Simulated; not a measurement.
# Charge state 0 of Cs_K in KTaO3 (Pm-3m)

How does the lattice of KTaO3 (Pm-3m) respond to Cs_K at charge 0, and which states lie at the filling edge? The model is a cell of 80 host atoms with 1 K taken out and 1 Cs put in.

Method: plane-wave PAW DFT, LDA; relaxation and single points of a defect supercell.

### 1. The structure

The cell holds 80 atoms: 15 K, 16 Ta, 48 O and 1 Cs. Its edges and angles: a = 11.178 Å, b = 11.178 Å, c = 11.178 Å, α = 60.0°, β = 60.0°, γ = 60.0°. It derives from KTaO3 (space group Pm-3m). Nearest the centre at fractional (0.375, 0.875, 0.375): Cs22 at 0.00 Å, O7 at 2.79 Å, O10 at 2.79 Å, O6 at 2.79 Å, O28 at 2.79 Å, O29 at 2.79 Å, O38 at 2.79 Å, O35 at 2.79 Å.

The host's dielectric constants go in as inputs: 5.45 for the electrons alone, 231.95 with the ions, computed on the host (DFPT, LDA).

The cell's shortest repeat is 11.2 Å.

### 2. Geometry, LDA

Random displacements of about 0.08 Å break the site symmetry at the start, so that the relaxation can reach a distorted minimum if there is one. Forces are taken at one point at (¼, ¼, ¼).

Contents of q0.relax/input.yaml:

```yaml
crystal:
  lattice:
    - [0.0, 7.90395622, 7.90395622]
    - [7.90395622, 0.0, 7.90395622]
    - [7.90395622, 7.90395622, 0.0]
  atoms:
    - { symbol: K, position: [0.125, 0.125, 0.125] }
    - { symbol: K, position: [0.375, 0.375, 0.375] }
    - { symbol: Ta, position: [0.0, 0.0, 0.0] }
    - { symbol: Ta, position: [0.25, 0.25, 0.25] }
    - { symbol: O, position: [0.125, 0.375, 0.125] }
    - { symbol: O, position: [0.375, 0.125, 0.375] }
    - { symbol: O, position: [0.125, 0.125, 0.375] }
    - { symbol: O, position: [0.375, 0.375, 0.125] }
    - { symbol: O, position: [0.125, 0.375, 0.375] }
    - { symbol: O, position: [0.375, 0.125, 0.125] }
    - { symbol: K, position: [0.125, 0.125, 0.625] }
    - { symbol: K, position: [0.375, 0.375, 0.875] }
    - { symbol: Ta, position: [0.0, 0.0, 0.5] }
    - { symbol: Ta, position: [0.25, 0.25, 0.75] }
    - { symbol: O, position: [0.125, 0.375, 0.625] }
    - { symbol: O, position: [0.375, 0.125, 0.875] }
    - { symbol: O, position: [0.125, 0.125, 0.875] }
    - { symbol: O, position: [0.375, 0.375, 0.625] }
    - { symbol: O, position: [0.125, 0.375, 0.875] }
    - { symbol: O, position: [0.375, 0.125, 0.625] }
    - { symbol: K, position: [0.125, 0.625, 0.125] }
    - { symbol: Cs, position: [0.375, 0.875, 0.375] }
    - { symbol: Ta, position: [0.0, 0.5, 0.0] }
    - { symbol: Ta, position: [0.25, 0.75, 0.25] }
    - { symbol: O, position: [0.125, 0.875, 0.125] }
    - { symbol: O, position: [0.375, 0.625, 0.375] }
    - { symbol: O, position: [0.125, 0.625, 0.375] }
    - { symbol: O, position: [0.375, 0.875, 0.125] }
    - { symbol: O, position: [0.125, 0.875, 0.375] }
    - { symbol: O, position: [0.375, 0.625, 0.125] }
    - { symbol: K, position: [0.125, 0.625, 0.625] }
    - { symbol: K, position: [0.375, 0.875, 0.875] }
    - { symbol: Ta, position: [0.0, 0.5, 0.5] }
    - { symbol: Ta, position: [0.25, 0.75, 0.75] }
    - { symbol: O, position: [0.125, 0.875, 0.625] }
    - { symbol: O, position: [0.375, 0.625, 0.875] }
    - { symbol: O, position: [0.125, 0.625, 0.875] }
    - { symbol: O, position: [0.375, 0.875, 0.625] }
    - { symbol: O, position: [0.125, 0.875, 0.875] }
    - { symbol: O, position: [0.375, 0.625, 0.625] }
    - { symbol: K, position: [0.625, 0.125, 0.125] }
    - { symbol: K, position: [0.875, 0.375, 0.375] }
    - { symbol: Ta, position: [0.5, 0.0, 0.0] }
    - { symbol: Ta, position: [0.75, 0.25, 0.25] }
    - { symbol: O, position: [0.625, 0.375, 0.125] }
    - { symbol: O, position: [0.875, 0.125, 0.375] }
    - { symbol: O, position: [0.625, 0.125, 0.375] }
    - { symbol: O, position: [0.875, 0.375, 0.125] }
    - { symbol: O, position: [0.625, 0.375, 0.375] }
    - { symbol: O, position: [0.875, 0.125, 0.125] }
    - { symbol: K, position: [0.625, 0.125, 0.625] }
    - { symbol: K, position: [0.875, 0.375, 0.875] }
    - { symbol: Ta, position: [0.5, 0.0, 0.5] }
    - { symbol: Ta, position: [0.75, 0.25, 0.75] }
    - { symbol: O, position: [0.625, 0.375, 0.625] }
    - { symbol: O, position: [0.875, 0.125, 0.875] }
    - { symbol: O, position: [0.625, 0.125, 0.875] }
    - { symbol: O, position: [0.875, 0.375, 0.625] }
    - { symbol: O, position: [0.625, 0.375, 0.875] }
    - { symbol: O, position: [0.875, 0.125, 0.625] }
    - { symbol: K, position: [0.625, 0.625, 0.125] }
    - { symbol: K, position: [0.875, 0.875, 0.375] }
    - { symbol: Ta, position: [0.5, 0.5, 0.0] }
    - { symbol: Ta, position: [0.75, 0.75, 0.25] }
    - { symbol: O, position: [0.625, 0.875, 0.125] }
    - { symbol: O, position: [0.875, 0.625, 0.375] }
    - { symbol: O, position: [0.625, 0.625, 0.375] }
    - { symbol: O, position: [0.875, 0.875, 0.125] }
    - { symbol: O, position: [0.625, 0.875, 0.375] }
    - { symbol: O, position: [0.875, 0.625, 0.125] }
    - { symbol: K, position: [0.625, 0.625, 0.625] }
    - { symbol: K, position: [0.875, 0.875, 0.875] }
    - { symbol: Ta, position: [0.5, 0.5, 0.5] }
    - { symbol: Ta, position: [0.75, 0.75, 0.75] }
    - { symbol: O, position: [0.625, 0.875, 0.625] }
    - { symbol: O, position: [0.875, 0.625, 0.875] }
    - { symbol: O, position: [0.625, 0.625, 0.875] }
    - { symbol: O, position: [0.875, 0.875, 0.625] }
    - { symbol: O, position: [0.625, 0.875, 0.875] }
    - { symbol: O, position: [0.875, 0.625, 0.625] }
  host:
    repeats: [2, 2, 2]
    atoms:
      - { symbol: K, position: [0.25, 0.25, 0.25] }
      - { symbol: K, position: [0.75, 0.75, 0.75] }
      # ... 8 more atoms of the perfect host
basis:
  ecutwfc: 420
  xc_grid: 2
hamiltonian:
  xc: lda
kpoints:
  mp_grid: { grid: [1, 1, 1], shift: [0.25, 0.25, 0.25] }
scf:
  occupations: { method: fixed }
  max_iter: 80
output:
  forces: true
  charged_corrections:
    epsilon: 5.45
    static_epsilon: 231.95
    defect_position: [0.375, 0.875, 0.375]
relax:
  f_tol: 0.01
  max_steps: 80
  random_displacement: { amplitude: 0.08, seed: 3705 }
checkpoint:
  write: "../q0.relax.run"
  compress: false
  write_wavefunctions: true
  write_every: 100000
```

Launch:

```sh
$ dft run input.yaml --threads 4 --pin off --max-ram 6594MiB --backend cpu --events-out ev --progress --plain --runs-dir out
```

Numbers of over 12 decimals in the logs are rounded to 6 here.

What it wrote:

```text
[... repeated set-up lines and file paths are left out, and long positions are rounded to six places ...]
Engine: dft, aarch64-unknown-linux-gnu
Pseudopotentials: kind: paw
Pseudopotential: K, paw, valence charge 9, recommended cutoff 420 eV (normal), K.paw
Pseudopotential: Ta, paw, valence charge 13, recommended cutoff 420 eV (normal), Ta.paw
Pseudopotential: O, paw, valence charge 6, recommended cutoff 420 eV (normal), O.paw
Pseudopotential: Cs, paw, valence charge 9, recommended cutoff 420 eV (normal), Cs.paw
Functional definition: SPW92
  exchange = slater_x
  correlation = pw_c
Crystal: 80 atoms, lattice volume = 987.560 Å³
Basis set: ecut = 420 eV, 19339 PW (Γ), exchange–correlation on 150×150×150 points (8 copies of the dense FFT grid, shifted against one another)
Bands: 400, of which v1, the nominal top of the filled ones, is band 320 counted from 1 (319 counted from 0)
Symmetry: 1 space group operations
k-points: 1
Non-local potential: K, projectors of the file, l = 0: 3, l = 1: 2, l = 2: 2
Non-local potential: Ta, projectors of the file, l = 0: 3, l = 1: 2, l = 2: 2, l = 3: 1
Non-local potential: O, projectors of the file, l = 0: 2, l = 1: 2, l = 2: 1
Non-local potential: Cs, projectors of the file, l = 0: 3, l = 1: 2, l = 2: 2, l = 3: 2
PAW form: soft (Blöchl's): semilocal exchange-correlation on the pseudo side does not see the compensation charge
PAW frozen core: K, regenerated for the run's functional, and the local potential with it (the file was generated under x = pbe(κ = 0.804, μ = 0.219515), c = pbe(β = 0.066725))
PAW frozen core: Ta, regenerated for the run's functional, and the local potential with it (the file was generated under x = pbe(κ = 0.804, μ = 0.219515), c = pbe(β = 0.066725))
PAW frozen core: O, regenerated for the run's functional, and the local potential with it (the file was generated under x = pbe(κ = 0.804, μ = 0.219515), c = pbe(β = 0.066725))
PAW frozen core: Cs, regenerated for the run's functional, and the local potential with it (the file was generated under x = pbe(κ = 0.804, μ = 0.219515), c = pbe(β = 0.066725))
PAW one-centre angular grid: K, 110 points (default); XC on 64 Gauss nodes
PAW one-centre angular grid: Ta, 590 points (default); XC on 64 Gauss nodes
PAW one-centre angular grid: O, 110 points (default); XC on 64 Gauss nodes
PAW one-centre angular grid: Cs, 194 points (default); XC on 64 Gauss nodes
Initial density: superposition of atomic densities (neutral atoms: chi_scale 0, normalization atom), corrected by the library's trained network
Initial wavefunctions: pseudopotential atomic-orbital guess
Functional: x = slater, c = lda
SCF iter   1: F=—  HF=-209619.178649 eV  |F-HF|=—  |Δ(HF+E_count)|=         —  Δρ=1.81e-2  dr2=2.97e0  ethr=1.77e-3  ⟨swp⟩=4.0  Hψ=1287  notcnv=0  defer=74
preconditioner: auto → Resta (q_TF=auto, 2.538 Å⁻¹)  ε∞=5.0  [insulator: Δε(μ)=1.810 eV  Ē_g=13.019 eV  n_scr=282 (ndim 8)  ℏωp=25.9 eV  f_vac=0.011  ε∞_Penn≈5.0]
SCF iter   2: F=—  HF=-209618.501424 eV  |F-HF|=—  |Δ(HF+E_count)|=   6.77e-1  Δρ=5.96e-3  dr2=1.85e-1  ethr=4.64e-4  ⟨swp⟩=2.0  Hψ=634  notcnv=0  defer=78
SCF iter   3: F=—  HF=-209618.456869 eV  |F-HF|=—  |Δ(HF+E_count)|=   4.46e-2  Δρ=2.46e-3  dr2=3.51e-2  ethr=2.89e-5  ⟨swp⟩=2.0  Hψ=565  notcnv=0  defer=78
SCF iter   4: F=—  HF=-209618.448043 eV  |F-HF|=—  |Δ(HF+E_count)|=   8.83e-3  Δρ=9.85e-4  dr2=8.17e-3  ethr=5.48e-6  ⟨swp⟩=2.0  Hψ=569  notcnv=0  defer=78
SCF iter   5: F=—  HF=-209618.446454 eV  |F-HF|=—  |Δ(HF+E_count)|=   1.59e-3  Δρ=1.95e-4  dr2=3.13e-4  ethr=1.28e-6  ⟨swp⟩=2.0  Hψ=566  notcnv=0  defer=77
SCF iter   6: F=—  HF=-209618.448323 eV  |F-HF|=—  |Δ(HF+E_count)|=   1.87e-3  Δρ=6.46e-5  dr2=4.23e-5  ethr=4.88e-8  ⟨swp⟩=2.0  Hψ=612  notcnv=0  defer=74
SCF iter   7: F=—  HF=-209618.448325 eV  |F-HF|=—  |Δ(HF+E_count)|=   1.86e-6  Δρ=3.81e-5  dr2=1.33e-5  ethr=6.61e-9  ⟨swp⟩=2.0  Hψ=566  notcnv=0  defer=74
SCF iter   8: F=-209618.448323 eV  HF=-209618.448323 eV  |F-HF|=5.39e-7  |Δ(HF+E_count)|=   2.06e-6  Δρ=1.05e-5  dr2=1.11e-6  ethr=3.91e-10  ⟨swp⟩=3.0  Hψ=1388  notcnv=0
SCF 1 converged in 8 iterations: F = -209618.448323 eV  dr2 = 1.11e-6
  greatest PAW one-centre occupation: 1.000 electrons in one spin orbital (limit 2), on the Ta atom at site 62 (counted from 0), in its partial waves of l = 0
relax step   1: F+E_penalty+E_count = -209618.44832253 eV  Δ(F+E_penalty+E_count) = +0.000e0 eV  max|allowed force component| = 4.159e0 eV/Å  Δτ_max = 0.0000 Å  (8 SCF iters, dr2 threshold 2.50e-6 eV, accepted)
[... the SCF cycles and remarks between the steps are left out from here to the last step ...]
relax step   2: F+E_penalty+E_count = -209621.97032835 eV  Δ(F+E_penalty+E_count) = -3.522e0 eV  max|allowed force component| = 1.343e0 eV/Å  Δτ_max = 0.1949 Å  (7 SCF iters, dr2 threshold 1.00e-4 eV, accepted)
relax step   3: F+E_penalty+E_count = -209622.62914393 eV  Δ(F+E_penalty+E_count) = -6.588e-1 eV  max|allowed force component| = 2.984e-1 eV/Å  Δτ_max = 0.1297 Å  (7 SCF iters, dr2 threshold 1.00e-4 eV, accepted)
relax step   4: F+E_penalty+E_count = -209622.67505492 eV  Δ(F+E_penalty+E_count) = -4.591e-2 eV  max|allowed force component| = 6.017e-2 eV/Å  Δτ_max = 0.0483 Å  (7 SCF iters, dr2 threshold 5.57e-6 eV, accepted)
relax step   5: F+E_penalty+E_count = -209622.68011408 eV  Δ(F+E_penalty+E_count) = -5.059e-3 eV  max|allowed force component| = 1.190e-2 eV/Å  Δτ_max = 0.0093 Å  (7 SCF iters, dr2 threshold 2.26e-7 eV, accepted)
SCF iter   1: F=—  HF=-209622.678505 eV  |F-HF|=—  |Δ(HF+E_count)|=         —  Δρ=1.21e-4  dr2=2.91e-4  ethr=4.64e-7  ⟨swp⟩=4.0  Hψ=790  notcnv=0  defer=75
SCF iter   2: F=—  HF=-209622.678439 eV  |F-HF|=—  |Δ(HF+E_count)|=   6.66e-5  Δρ=5.86e-5  dr2=5.65e-5  ethr=4.54e-8  ⟨swp⟩=2.0  Hψ=468  notcnv=0  defer=74
SCF iter   3: F=—  HF=-209622.680268 eV  |F-HF|=—  |Δ(HF+E_count)|=   1.83e-3  Δρ=3.24e-5  dr2=1.28e-5  ethr=8.83e-9  ⟨swp⟩=2.0  Hψ=518  notcnv=0  defer=74
SCF iter   4: F=—  HF=-209622.680265 eV  |F-HF|=—  |Δ(HF+E_count)|=   2.87e-6  Δρ=1.06e-5  dr2=1.21e-6  ethr=2.00e-9  ⟨swp⟩=2.0  Hψ=566  notcnv=0  defer=74
SCF iter   5: F=-209622.680265 eV  HF=-209622.680265 eV  |F-HF|=3.47e-8  |Δ(HF+E_count)|=   3.41e-7  Δρ=3.02e-6  dr2=8.04e-8  ethr=1.56e-11  ⟨swp⟩=3.0  Hψ=1523  notcnv=0
SCF 6 converged in 5 iterations: F = -209622.680265 eV  dr2 = 8.04e-8
relax step   6: F+E_penalty+E_count = -209622.68026474 eV  Δ(F+E_penalty+E_count) = -1.507e-4 eV  max|allowed force component| = 2.323e-3 eV/Å  Δτ_max = 0.0027 Å  (5 SCF iters, accepted)
NSCF: frozen V_eff on 1 k-points
the band table was solved once a step of the walk had ended and its energy, with any forces and stress, was formed, with the checks that follow a solve (1688 applications of the Hamiltonian). They found nothing against the state; [...]
SCF converged after 5 iterations
Free energy (F): -209622.680265 eV
Harris-Foulkes:  -209622.680265 eV  (|F-HF|=3.47e-8)
Internal energy: -209622.680265 eV  (E = F + TS)
E sigma→0 (E₀):  -209622.680265 eV
Fermi energy:    8.888158 eV
--- Per-component energies (eV) ---
  E_band       = -3815.230110
  E_kinetic    = 18210.455804
  E_local      = -34808.496830  (includes V_loc(G=0)·N_el)
  E_nonlocal   = 2987.242042
  E_hartree    = 12147.502174
  E_xc         = -9138.116630
  E_vxc        = -10347.181958  (∫ρ·V_xc dr)
  E_paw        = -153502.667894  (= ΣΔE_a)
  E_vpaw       = -4152.370555  (= ΣTr[D̂ρ^β])
  E_aug_tail   = 0.121440  (compensation charges beyond the density's cutoff)
  E_ewald      = -45531.648101
  E_core_change = 12.927731  (= ΣΔE_core)
  E_smearing   = -0.000000  (= −TS)
  E_closure    = 0.000000  (closes the sum)
  Σ components = -209622.680265   (vs F -209622.680265, Δ=0.00e0)
--- Forces (eV/Å), atoms counted from 1 ---
  atom   1  K     -0.00013525     0.00092225    -0.00015529
  atom   2  K      0.00000746    -0.00002267    -0.00006927
  [... 3 atoms left out ...]
  atom   6  O     -0.00121065    -0.00104587    -0.00087964
  [... 3 atoms left out ...]
  atom  10  O     -0.00036888     0.00134240    -0.00047785
  [... 11 atoms left out ...]
  atom  22  Cs    -0.00130273    -0.00141722    -0.00149238
  [... 3 atoms left out ...]
  atom  26  O      0.00104680     0.00064213     0.00102537
  [... 1 atom left out ...]
  atom  28  O      0.00116812     0.00102165     0.00076583
  atom  29  O      0.00070584     0.00102632     0.00128141
  [... 8 atoms left out ...]
  atom  38  O     -0.00105362    -0.00102324    -0.00103384
  [... 26 atoms left out ...]
  atom  65  O      0.00134725    -0.00015519    -0.00044980
  [... 1 atom left out ...]
  atom  67  O      0.00117150    -0.00058161    -0.00044736
  [... 1 atom left out ...]
  atom  69  O     -0.00120311    -0.00101469    -0.00100878
  [... 11 atoms left out ...]
  max |Σ_I F_I| component: 1.38e-4 eV/Å
--- Band table (eV) ---
  k-point 0: bands = ["-58.2831", "-58.2788", "-58.2786", "-58.2786", [... 392 left out ...] "18.0418", "18.1010", "18.1010", "18.1849"]
--- Relaxed structure (6 steps of the walk, 6 accepted, 0 SCFs on fresh bases) ---
  F+E_penalty+E_count = -209622.68026474 eV   max|allowed force component| = 2.323e-3 eV/Å
  atoms:
    - { symbol: K, position: [0.122765, 0.123585, 0.125135] }
    - { symbol: K, position: [0.372806, 0.373830, 0.375175] }
    [... 3 atoms left out ...]
    - { symbol: O, position: [0.375075, 0.130956, 0.377461] }
    [... 3 atoms left out ...]
    - { symbol: O, position: [0.375748, 0.130641, 0.122778] }
    [... 11 atoms left out ...]
    - { symbol: Cs, position: [0.373546, 0.874356, 0.375918] }
    [... 3 atoms left out ...]
    - { symbol: O, position: [0.375117, 0.621444, 0.377495] }
    [... 1 atom left out ...]
    - { symbol: O, position: [0.375122, 0.875926, 0.123005] }
    - { symbol: O, position: [0.120633, 0.875929, 0.377492] }
    [... 8 atoms left out ...]
    - { symbol: O, position: [0.375085, 0.875889, 0.632519] }
    [... 26 atoms left out ...]
    - { symbol: O, position: [0.629828, 0.876563, 0.122776] }
    [... 1 atom left out ...]
    - { symbol: O, position: [0.629829, 0.621216, 0.378129] }
    [... 1 atom left out ...]
    - { symbol: O, position: [0.630144, 0.875897, 0.377453] }
    [... 11 atoms left out ...]
```

The job ended after 1.7 min (4 threads of Arm Neoverse V2, shared host; peak memory 2.4 GiB).

Step by step:

```tsv
step	energy less that of the first step (eV)	largest force component (eV/Å)
1	0.0000	4.1588
2	-3.5220	1.3430
3	-4.1808	0.2984
4	-4.2267	0.0602
5	-4.2318	0.0119
6	-4.2319	0.0023
```

The atoms that moved most (Å, from the sites as typed, ahead of the random displacement, the mean shift of all atoms taken out):

```tsv
atom	dx	dy	dz	length
Ta24	-0.052	-0.052	-0.052	0.090
O38	0.056	0.056	0.016	0.081
O69	0.016	0.056	0.056	0.081
O6	0.056	0.016	0.056	0.081
Ta73	-0.053	-0.029	-0.053	0.081
Ta13	-0.029	-0.053	-0.053	0.081
Ta43	-0.053	-0.053	-0.029	0.081
Ta23	-0.042	-0.042	-0.042	0.073
```

The largest force component ends at 0.0023 eV/Å, within the tolerance of 0.01 eV/Å. The energy fell by 4.23 eV, counted from the randomly displaced start.

Neighbours of Cs22 at the end:

```tsv
atom	distance (Å)
O26	2.810
O29	2.810
O28	2.810
O67	2.848
O65	2.848
O10	2.848
O7	2.848
O35	2.848
O40	2.848
O69	2.886
O6	2.886
O38	2.886
```

(Continued in part 2 of 2.)

[Logs are printed without paths, hosts, clocks, repeated set-up lines and the standing remarks that a program may print on its own settings, such as how far it seeks lower states.]

[Hosts, paths, dates, database ids (printed as entryN), source tags and the programs' standing remarks are cut or masked in the printed files.]

[A defect's name tells the site on which it was built; relaxed atoms can leave that site.]

[For some hosts the program warned that the k-mesh of the response run may be too coarse for force constants and the static dielectric constant; such warnings are not shown here.]
